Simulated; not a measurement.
# Re (P6_3/mmc): ballistic conductance

Aim: how many channels does Re (P6_3/mmc) offer at the Fermi level, and how does that depend on direction?

Method: plane-wave DFT, RPBE, PAW files; ballistic transport by layer matching (Landauer), zero bias.

Report form: the programs' logs are mostly left out.

## 1. The starting structure

Symmetry: P6_3/mmc, No. 194, hexagonal system. The conventional cell has a = 2.761 Å, b = 2.761 Å, c = 4.458 Å, α = 90.00°, β = 90.00°, γ = 120.00°. Nearest to Re lie 12 Re at 2.74 to 2.76 Å.

Coordinates:

```cif
data_structure
_symmetry_space_group_name_H-M 'P6_3/mmc'
_symmetry_Int_Tables_number 194
_cell_length_a 2.7608
_cell_length_b 2.7608
_cell_length_c 4.4582
_cell_angle_alpha 90.000
_cell_angle_beta 90.000
_cell_angle_gamma 120.000
_cell_volume 29.43
loop_
_atom_site_label
_atom_site_type_symbol
_atom_site_symmetry_multiplicity
_atom_site_Wyckoff_symbol
_atom_site_fract_x
_atom_site_fract_y
_atom_site_fract_z
_atom_site_occupancy
Re1 Re 2 c 0.33333 0.66667 0.25000 1
```

## 2. Ground state

A single point of the primitive cell comes first: the pressure and the density of states show where the cell and the Fermi level stand, and the states by energy give velocity sums over the whole Fermi surface.

input.yaml

```yaml
crystal:
  lattice:
    - [2.7608, 0.0, 0.0]
    - [-1.3804, 2.3909229348, 0.0]
    - [0.0, 0.0, 4.4582]
  atoms:
    - { symbol: Re, position: [0.3333333333, 0.6666666667, 0.25] }
    - { symbol: Re, position: [0.6666666667, 0.3333333333, 0.75] }
hamiltonian:
  xc: rpbe
scf:
  occupations: { method: methfessel_paxton, width: 0.05 }
kpoints:
  mp_grid: { grid: [17, 17, 9] }
output:
  states_by_energy: { minimum_broadening: 0.025 }
  dos: { projected: false, e_range: [-8, 6], de: 0.05 }
  forces: true
  stress: true
```

Run with:

```bash
dft run input.yaml --threads 2 --pin off --max-ram 4096MiB --backend cpu --events-out ev --progress --plain --runs-dir out
```

Run time: 12 min. Hardware: 2 threads of Arm Neoverse N1, shared host; peak memory 1 GiB; 12 min of CPU time.

Numbers from this step:

```
free energy  : -21761.9980 eV
Fermi energy : 24.05 eV
pressure     : 9.895 GPa
```

The density of states has structure finer than the step of the table below, so its rows give means over 0.5 eV, whole bins alone (the curve runs from -8 to 2.6 eV). Peaks (eV: height): -5.15: 2.56, -4.20: 2.87, -3.30: 2.84, -2.20: 3.65, -0.75: 3.48, 0.30: 1.62, 2.10: 1.54.

Cut short of the highest computed levels, where the bands run out. Table of density of states by energy, zero at the Fermi level; means over each step:

```csv
energy (eV),density of states (states/eV a cell)
-7.5,0.253
-7.0,0.352
-6.5,1.01
-6.0,1.48
-5.5,1.93
-5.0,1.94
-4.5,1.44
-4.0,2.01
-3.5,2.32
-3.0,1.89
-2.5,1.38
-2.0,2.86
-1.5,2.50
-1.0,2.72
-0.5,2.59
0.0,1.51
0.5,1.38
1.0,1.20
1.5,1.12
2.0,1.18
```

The pressure of 9.9 GPa shows that this functional would expand the cell, by an amount that the stiffness sets; the lattice is kept as given.

## 3. Current along the normal of (001)

The cell is set up so that its first two vectors span the (001) plane. A perfect crystal passes every channel, so the count of right-moving states at the Fermi level is the result. The mesh across the current, 34×34, is finer than the density's, because channels open and close sharply across the zone. Energies from -0.27 to 0.27 eV in steps of 0.036 eV cover the slope of the Fermi function at 300 K, so the program can form a conductance.

input.yaml

```yaml
crystal:
  lattice:
    - [2.7608, 0.0, 0.0]
    - [-1.3804, 2.3909229348, 0.0]
    - [0.0, 0.0, 4.4582]
  atoms:
    - { symbol: Re, position: [0.6666666667, 0.3333333333, 0.25] }
    - { symbol: Re, position: [0.3333333333, 0.6666666667, 0.75] }
hamiltonian:
  xc: rpbe
scf:
  occupations: { method: methfessel_paxton, width: 0.05 }
kpoints:
  mp_grid: { grid: [16, 16, 9] }
output:
  transmission:
    leads: [[0, 0]]
    kmesh: [34, 34]
    e_range: [-0.27, 0.27]
    de: 0.036
```

Run time: 3.4 min. Hardware: 2 threads; peak memory 0.33 GiB; 2.9 min of CPU time.

Numbers from this step:

| Property | Result |
| --- | --- |
| free energy | -21761.9969 eV |
| energy at zero smearing | -21761.9968 eV |
| Fermi energy | 24.04 eV |
| cell area | 6.601 Å² |
| ballistic conductance of the lead | 1.54e15 S/m² |
| estimated errors of the lead's conductance | 0, 3.3, 0.5 % (band edges, k-mesh, distance from neutral) |
| lead conductance per cell | 1.314 G₀ |

Per spin. Open channels, zone mean, lead against energy, zero at the Fermi level:

```csv
energy (eV),"open channels, zone mean, lead"
-0.270,1.39
-0.234,1.38
-0.198,1.29
-0.162,1.31
-0.126,1.37
-0.090,1.32
-0.054,1.35
-0.018,1.32
0.018,1.31
0.054,1.27
0.090,1.28
0.126,1.28
0.162,1.29
0.198,1.35
0.234,1.29
0.270,1.30
```

Open channels over k1 and k2. At -0.0180 eV from the Fermi level (the log's summary may quote the solved energy on the other side of it).

Values, 12 rows by 16 columns, each cell a mean:
```
3.00 2.92 1.46 1.00 1.00 1.00 1.00 2.61 3.00 3.00 1.71 1.00 1.00 1.00 1.29 2.65
1.16 1.82 1.29 1.00 1.00 1.00 1.00 1.06 1.82 1.41 1.04 1.00 1.00 1.36 1.03 1.06
1.00 1.00 1.00 1.00 1.00 1.27 1.47 1.09 1.00 1.00 1.00 1.00 1.00 1.10 1.01 1.00
1.00 1.00 1.00 1.03 1.46 1.93 0.64 1.22 1.69 1.21 1.04 1.00 1.00 1.00 1.00 1.00
1.45 1.05 1.00 1.14 1.57 0.52 0.85 0.95 0.79 0.70 1.53 1.02 1.00 1.00 1.69 2.53
3.00 2.57 1.25 1.00 1.35 1.32 0.85 0.67 0.84 0.65 1.20 1.50 1.00 1.00 2.76 3.00
3.00 2.93 1.50 1.00 1.00 1.60 0.61 0.98 0.67 0.72 0.89 1.16 1.15 1.00 1.29 2.37
1.49 1.73 1.00 1.00 1.00 1.15 1.49 1.16 1.18 0.74 0.93 1.36 1.65 1.00 1.00 1.00
1.00 1.00 1.00 1.00 1.00 1.00 1.00 1.17 1.46 1.09 1.62 1.52 1.03 1.00 1.00 1.00
1.00 1.00 1.25 1.14 1.00 1.00 1.00 1.00 1.00 1.02 1.15 1.00 1.00 1.00 1.00 1.00
1.78 1.05 1.04 1.07 1.00 1.00 1.73 2.49 2.11 1.05 1.00 1.00 1.00 1.00 2.35 2.20
3.00 2.49 1.00 1.00 1.00 1.00 2.43 3.00 3.00 2.16 1.00 1.00 1.00 1.00 2.10 3.00
```
Columns: k1 (b1) from -0.5 to 0.471; rows upwards: k2 (b2) from -0.5 to 0.471.

K parallel (0, 0); listed up to 1.5 Å⁻¹. Im kz of the slowest decaying states against energy, zero at the Fermi level:

```csv
energy (eV),decay 1 (Å⁻¹),decay 2 (Å⁻¹),decay 3 (Å⁻¹),decay 4 (Å⁻¹)
-0.270,0.212,0.298,0.506,1.47
-0.234,0.206,0.308,0.511,1.47
-0.198,0.199,0.317,0.517,1.47
-0.162,0.192,0.326,0.522,1.46
-0.126,0.184,0.334,0.527,1.46
-0.090,0.176,0.342,0.533,1.46
-0.054,0.166,0.349,0.538,1.45
-0.018,0.156,0.356,0.543,1.45
0.018,0.145,0.363,0.548,1.45
0.054,0.133,0.369,0.552,1.44
0.090,0.119,0.375,0.557,1.44
0.126,0.103,0.381,0.562,1.44
0.162,0.0827,0.386,0.566,1.43
0.198,0.0549,0.391,0.571,1.43
0.234,0.396,0.575,1.43,-
0.270,0.401,0.580,1.42,-
```

The program's largest error estimate for it is 3.3 %, from the k-mesh.

By hand: G/A = G0 N/A = 7.748×10⁻⁵ S × 1.314 / 6.601×10⁻²⁰ m² = 1.54×10¹⁵ S/m², with N the thermal mean of the channels per spin.

## 4. Current along the normal of (100)

The cell is set up so that its first two vectors span the (100) plane. A perfect crystal passes every channel, so the count of right-moving states at the Fermi level is the result.

System of this step: Re. It takes space group P6_3/mmc (No. 194, hexagonal). The conventional cell has a = 2.761 Å, b = 2.761 Å, c = 4.458 Å, α = 90.00°, β = 90.00°, γ = 120.00°. Nearest to Re lie 12 Re at 2.74 to 2.76 Å. built on the (1 0 0) plane.

input.yaml

```yaml
crystal:
  lattice:
    - [2.7608, 0.0, 0.0]
    - [0.0, 4.4582, 0.0]
    - [0.0, 0.0, 4.7818458696]
  atoms:
    - { symbol: Re, position: [0.5, 0.75, 0.1666666667] }
    - { symbol: Re, position: [0.0, 0.25, 0.3333333333] }
    - { symbol: Re, position: [0.0, 0.75, 0.6666666667] }
    - { symbol: Re, position: [0.5, 0.25, 0.8333333333] }
hamiltonian:
  xc: rpbe
scf:
  occupations: { method: methfessel_paxton, width: 0.05 }
kpoints:
  mp_grid: { grid: [14, 9, 8] }
output:
  transmission:
    leads: [[0, 0]]
    kmesh: [30, 18]
    e_range: [-0.27, 0.27]
    de: 0.036
```

The job ended after 24 min (2 threads; peak memory 0.51 GiB; 23 min of CPU time).

This step gave:

```yaml
free_energy: -43523.9984 eV
fermi_energy: 24.06 eV
cell_area: 12.31 Å²
ballistic_conductance_of_the_lead: 1.14e15 S/m²
estimated_errors_of_the_lead_s_conductance: 0, 8.2, 0 % (band edges, k-mesh, distance from neutral)
lead_conductance_per_cell: 1.812 G₀
```

Per spin. Table of open channels, zone mean, lead by energy, zero at the Fermi level:

```csv
energy (eV),"open channels, zone mean, lead"
-0.270,2.17
-0.234,2.14
-0.198,2.11
-0.162,2.06
-0.126,1.95
-0.090,1.93
-0.054,1.86
-0.018,1.84
0.018,1.79
0.054,1.76
0.090,1.76
0.126,1.81
0.162,1.82
0.198,1.76
0.234,1.67
0.270,1.71
```

Open channels over k1 and k2. At -0.0180 eV from the Fermi level (the log's summary may quote the solved energy on the other side of it).

Values, 12 rows by 16 columns, each cell a mean:
```
4.67 4.58 3.16 0.84 1.91 2.00 2.24 3.00 2.82 2.73 2.04 2.00 1.42 1.51 4.44 4.36
5.38 4.04 1.82 0.22 1.56 2.00 2.60 2.64 2.16 2.96 2.13 2.00 0.71 0.62 3.20 4.36
2.00 2.71 0.98 0.00 0.69 1.67 1.87 2.00 2.00 2.00 1.71 1.40 0.18 0.18 1.82 2.62
2.00 1.47 0.09 0.00 0.20 1.00 1.24 2.00 2.00 1.73 1.04 0.73 0.00 0.00 0.49 2.00
0.00 0.00 0.00 0.09 0.82 1.04 1.71 2.20 2.67 1.87 1.31 1.00 0.44 0.00 0.00 0.00
0.00 0.00 0.00 0.27 1.62 2.64 4.29 4.87 5.33 4.27 3.80 2.16 0.98 0.00 0.00 0.00
0.00 0.00 0.00 0.18 0.91 1.09 2.42 2.87 3.33 2.67 1.62 1.00 0.62 0.00 0.00 0.00
1.33 0.80 0.00 0.00 0.38 1.00 1.04 1.84 2.00 1.42 1.00 0.82 0.09 0.00 0.09 1.33
2.00 2.36 0.62 0.00 0.44 1.33 1.73 2.00 2.00 2.00 1.42 1.07 0.09 0.09 1.51 2.31
4.04 3.69 1.51 0.00 1.29 2.00 2.40 2.31 2.00 2.62 2.09 1.91 0.44 0.27 2.84 3.64
5.33 4.36 2.71 0.76 1.82 2.00 2.42 3.00 2.64 2.87 2.09 2.00 1.24 1.42 3.82 4.71
6.67 6.40 2.89 3.78 4.13 2.00 2.02 3.04 3.67 2.29 2.00 2.71 4.53 2.76 4.71 6.67
```
Columns: k1 (b1) from -0.5 to 0.467; rows upwards: k2 (b2) from -0.5 to 0.444.

K parallel (0, 0); listed up to 1.5 Å⁻¹. Table of Im kz of the slowest decaying states by energy, zero at the Fermi level:

```csv
energy (eV),decay 1 (Å⁻¹),decay 2 (Å⁻¹),decay 3 (Å⁻¹),decay 4 (Å⁻¹)
-0.270,0.244,0.290,0.481,1.47
-0.234,0.252,0.299,0.483,1.47
-0.198,0.259,0.309,0.485,1.46
-0.162,0.266,0.318,0.487,1.46
-0.126,0.272,0.327,0.489,1.46
-0.090,0.279,0.335,0.490,1.46
-0.054,0.284,0.343,0.492,1.46
-0.018,0.290,0.351,0.494,1.46
0.018,0.296,0.358,0.496,1.46
0.054,0.301,0.365,0.498,1.45
0.090,0.306,0.372,0.500,1.45
0.126,0.311,0.379,0.502,1.45
0.162,0.315,0.385,0.503,1.45
0.198,0.320,0.392,0.505,1.45
0.234,0.0588,0.0701,0.324,0.398
0.270,0.0989,0.110,0.329,0.404
```

The ballistic conductance of the lead is 1.1e15 S/m², 26 % under the 1.5e15 S/m² of the last finished run.

## 5. Current along the normal of (110)

The cell is set up so that its first two vectors span the (110) plane. A perfect crystal passes every channel, so the count of right-moving states at the Fermi level is the result.

This run holds the same structure in another cell (a 2.761 → 4.458 Å, b 4.458 → 4.782 Å, c 4.782 → 2.761 Å).

input.yaml

```yaml
crystal:
  lattice:
    - [4.4582, 0.0, 0.0]
    - [0.0, 4.7818458696, 0.0]
    - [0.0, 0.0, 2.7608]
  atoms:
    - { symbol: Re, position: [0.25, 0.3333333333, 0.0] }
    - { symbol: Re, position: [0.75, 0.6666666667, 0.0] }
    - { symbol: Re, position: [0.75, 0.1666666667, 0.5] }
    - { symbol: Re, position: [0.25, 0.8333333333, 0.5] }
hamiltonian:
  xc: rpbe
scf:
  occupations: { method: methfessel_paxton, width: 0.05 }
kpoints:
  mp_grid: { grid: [9, 8, 14] }
output:
  transmission:
    leads: [[0, 0]]
    kmesh: [18, 18]
    e_range: [-0.27, 0.27]
    de: 0.036
```

Elapsed: 26 min, on 2 threads; peak memory 0.58 GiB; 49 min of CPU time.

This step gave:

```yaml
cell_area: 21.32 Å²
ballistic_conductance_of_the_lead: 1.13e15 S/m²
estimated_errors_of_the_lead_s_conductance: 0, 7.9, 0 % (band edges, k-mesh, distance from neutral)
lead_conductance_per_cell: 3.114 G₀
```

Per spin. The open channels, zone mean, lead by energy, zero at the Fermi level:

```csv
energy (eV),"open channels, zone mean, lead"
-0.270,3.81
-0.234,3.73
-0.198,3.70
-0.162,3.65
-0.126,3.36
-0.090,3.37
-0.054,3.28
-0.018,3.08
0.018,3.12
0.054,3.01
0.090,3.03
0.126,3.04
0.162,3.14
0.198,3.06
0.234,2.98
0.270,2.95
```

Open channels over k1 and k2. At -0.0180 eV from the Fermi level (the log's summary may quote the solved energy on the other side of it).

Values, 12 rows by 16 columns, each cell a mean:
```
9.4 5.0 4.3 2.7 2.1 2.0 1.0 0.4 0.6 0.4 1.1 2.0 2.2 2.8 4.6 5.0
7.1 5.0 5.0 4.7 3.4 1.8 1.3 1.0 3.1 1.1 1.3 1.9 3.6 4.8 5.0 5.0
5.9 4.9 3.3 3.3 2.0 1.0 1.0 1.9 4.4 1.8 1.0 1.0 2.3 3.3 3.3 5.1
7.1 5.0 4.0 3.4 2.1 1.2 1.0 2.5 4.4 2.3 1.0 1.3 2.2 3.6 4.0 5.2
6.4 4.6 4.4 2.4 2.0 2.0 1.5 3.1 5.1 2.9 1.6 2.0 2.0 2.4 4.7 4.4
3.9 3.2 4.0 3.7 2.6 2.0 2.0 3.8 5.8 3.6 2.0 2.0 2.7 3.8 4.0 3.1
5.1 3.9 4.2 2.7 2.0 2.0 1.7 3.4 5.4 3.2 1.8 2.0 2.0 2.9 4.4 3.8
7.7 4.9 4.2 2.7 2.0 1.6 1.1 2.8 4.8 2.6 1.1 1.6 2.0 2.9 4.4 5.0
6.0 5.2 3.7 3.7 2.2 1.0 1.0 1.9 4.1 1.8 1.0 1.0 2.5 3.7 3.7 5.4
5.9 4.9 4.3 4.3 3.2 1.4 1.0 1.3 4.0 1.3 1.0 1.6 3.4 4.3 4.3 4.9
9.4 5.0 4.7 3.4 2.3 2.0 1.5 0.7 1.3 0.8 1.6 2.0 2.4 3.6 4.8 5.0
8.2 4.6 4.4 2.0 2.0 2.0 0.4 0.0 0.0 0.0 0.7 2.0 2.0 2.0 4.9 4.5
```
Columns: k1 (b1) from -0.5 to 0.444; rows upwards: k2 (b2) from -0.5 to 0.444.

K parallel (0, 0); listed up to 1.5 Å⁻¹. Table of Im kz of the slowest decaying states by energy, zero at the Fermi level:

```csv
energy (eV),decay 1 (Å⁻¹),decay 2 (Å⁻¹),decay 3 (Å⁻¹),decay 4 (Å⁻¹)
-0.270,0.290,0.414,0.414,0.509
-0.234,0.300,0.415,0.417,0.511
-0.198,0.310,0.416,0.421,0.514
-0.162,0.319,0.417,0.424,0.516
-0.126,0.327,0.417,0.427,0.518
-0.090,0.335,0.418,0.430,0.519
-0.054,0.343,0.419,0.433,0.521
-0.018,0.0103,0.350,0.420,0.436
0.018,0.0783,0.358,0.420,0.439
0.054,0.109,0.365,0.421,0.442
0.090,0.131,0.371,0.422,0.445
0.126,0.150,0.378,0.422,0.447
0.162,0.165,0.384,0.423,0.450
0.198,0.179,0.390,0.424,0.453
0.234,0.0565,0.0787,0.191,0.396
0.270,0.0885,0.153,0.203,0.401
```

The ballistic conductance of the lead is 1.1e15 S/m², 0.79 % under the 1.1e15 S/m² of the last finished run, within the error estimates, leads' steps apart, of 8.2 and 7.9 %.

## 6. Current along the normal of (101)

The cell is set up so that its first two vectors span the (101) plane. A perfect crystal passes every channel, so the count of right-moving states at the Fermi level is the result.

This run holds the same structure in another cell (a 4.458 → 5.244 Å, b 4.782 → 2.761 Å, c 2.761 → 4.782 Å, β 90.0 → 117.1°, γ 90.0 → 74.7°).

input.yaml

```yaml
crystal:
  lattice:
    - [5.2438119608, 0.0, 0.0]
    - [0.7267629634, 2.663424907, 0.0]
    - [-2.1802888901, 0.5949306889, 4.2140773309]
  atoms:
    - { symbol: Re, position: [0.75, 0.125, 0.2083333333] }
    - { symbol: Re, position: [0.25, 0.375, 0.2916666667] }
    - { symbol: Re, position: [0.75, 0.625, 0.7083333333] }
    - { symbol: Re, position: [0.25, 0.875, 0.7916666667] }
hamiltonian:
  xc: rpbe
scf:
  occupations: { method: methfessel_paxton, width: 0.05 }
kpoints:
  mp_grid: { grid: [9, 15, 10] }
output:
  transmission:
    leads: [[0, 0]]
    kmesh: [18, 32]
    e_range: [-0.27, 0.27]
    de: 0.036
```

Run time: 33 min. Hardware: 2 threads; peak memory 1.1 GiB.

The run was cut off at the time limit after its SCF cycle had converged; no result of it is taken.

The program's message: “Error: SIGTERM received: cancelled by the caller after 1696 completed steps of the transmission, in an analysis behind the self-consistent cycle: that cycle's result was reported, and what else the de …”

## 7. Sums over the Fermi surface

This step: plane-wave DFT, RPBE, PAW files; ballistic transport by layer matching (Landauer), zero bias; Drude sums at 300 K from the states by energy.

This step gave:

```
neutral level                                   : 0.009812 eV from the run's Fermi level
DOS at the Fermi level                          : 1.509 states/eV a cell
DOS at the Fermi level per atom                 : 0.7544 states/eV an atom
plasma energies                                 : 6.955, 6.955, 8.726 eV
r.m.s. Fermi speed                              : 655840 m/s
resistivity × relaxation time, principal values : 6.43e-22, 1.01e-21, 1.01e-21 Ω m s
resistivity × relaxation time                   : 8.49e-22 Ω m s
```

Conductivity over relaxation time, 300 K, Cartesian axes of the cell (S/(m s)):

```
 988711000000000032768                   7023                      0
                  7023  988711000000000032768                      0
                     0                      0 1556030000000000065536
```

The density of states, thermal kernel of 300 K by energy, zero at the neutral level; read off at these points:

energy (eV), density of states, thermal kernel of 300 K (states/eV a cell) and a bar from the least value:
```
    -1.50       2.39 ###################
    -1.40       2.45 ####################
    -1.35       2.50 ####################
    -1.25       2.61 ######################
    -1.20       2.65 ######################
    -1.10       2.66 #######################
    -1.00       2.69 #######################
    -0.95       2.72 ########################
    -0.85       2.97 ###########################
    -0.75       3.17 ##############################
    -0.70       3.07 #############################
    -0.60       2.70 #######################
    -0.55       2.50 ####################
    -0.45       2.20 ################
    -0.35       2.07 ##############
    -0.30       2.03 #############
    -0.20       2.00 #############
    -0.10       1.75 #########
    -0.05       1.60 #######
     0.00       1.51 ######
     0.05       1.49 #####
     0.10       1.49 ######
     0.20       1.51 ######
     0.30       1.46 #####
     0.35       1.42 ####
     0.45       1.35 ###
     0.55       1.31 ###
     0.60       1.29 ###
     0.70       1.26 ##
     0.75       1.25 ##
     0.85       1.23 ##
     0.95       1.21 #
     1.00       1.20 #
     1.10       1.18 #
     1.20       1.16 #
     1.25       1.15 #
     1.35       1.13 
     1.40       1.13 
     1.50       1.11
```

Squared plasma energy against chemical potential, zero at the neutral level:

```csv
chemical potential (eV),xx = yy (eV²),zz (eV²)
-1.50,66.8,59.0
-1.40,70.2,59.7
-1.30,72.5,63.2
-1.20,73.6,65.7
-1.10,72.8,66.3
-1.00,72.9,66.8
-0.90,72.2,68.4
-0.80,71.3,72.5
-0.65,69.2,72.6
-0.55,66.5,74.7
-0.45,63.5,76.7
-0.35,60.0,76.8
-0.25,55.3,75.4
-0.15,51.4,75.1
-0.05,49.0,75.7
0.00,48.4,76.1
0.05,47.9,76.7
0.15,46.9,77.9
0.25,46.1,79.0
0.35,45.9,80.3
0.45,46.2,81.5
0.55,47.0,83.1
0.65,48.4,86.5
0.80,49.7,88.0
0.90,50.5,87.7
1.00,51.6,87.1
1.10,52.9,86.4
1.20,54.4,85.7
1.30,56.1,85.0
1.40,58.0,84.5
1.50,60.1,84.1
```

The last column is rho x lambda for a spherical Fermi surface alone. Sharvin, by row:

```csv
run,G per area (S/m²),0.75 / (G per area) (Ω m²)
hkl001,1.54e15,4.86e-16
hkl100,1.14e15,6.58e-16
hkl110,1.13e15,6.63e-16
```

## 8. Results

```json
{"Sharvin conductance along the normal of (001)": "1.5e15 S/m²", "Sharvin conductance along the normal of (100)": "1.1e15 S/m²", "Sharvin conductance along the normal of (110)": "1.1e15 S/m²", "DOS at the Fermi level per atom": "0.754 states/eV an atom", "r.m.s. Fermi speed": "6.6e5 m/s", "resistivity × relaxation time": "8.5e-22 Ω m s"}
```

Re (P6_3/mmc) conducts ballistically at 1.1 to 1.5×10¹⁵ S/m², near copper's free-electron value, G0 k_F²/4π = 1.14×10¹⁵ S/m² for k_F = 1.36 Å⁻¹. The mean over these directions is 1.3×10¹⁵ S/m²; for a spherical Fermi surface 3/(4 G/A) would give ρλ = 5.9×10⁻¹⁶ Ω m², and narrow wires want a small ρλ. The best direction conducts 36 % more than the worst, well beyond the error estimate of up to 8.2 % for each. This Fermi surface has several sheets, so the spherical formula is a guide alone. Not obtained: the (101) direction, whose run ended before the conductance. With the measured resistivity, 17.2 µΩ cm at 273 K (CRC Handbook of Chemistry and Physics, 84th ed., 2003, Electrical Resistivity of Pure Metals), ρτ gives a relaxation time of 4.9 fs and a mean free path near 3.2 nm. A ballistic conductance counts channels; it says nothing of how often electrons scatter. Spin-orbit coupling is left out, which matters for Re. The program's error estimates for the conductances, leads' steps apart, run from 3.3 to 8.2 %.

[Logs are printed without paths, hosts, clocks, repeated set-up lines and the standing remarks that a program may print on its own settings, such as how far it seeks lower states.]

[Hosts, paths, dates, database ids (printed as entryN), source tags and the programs' standing remarks are cut or masked in the printed files.]
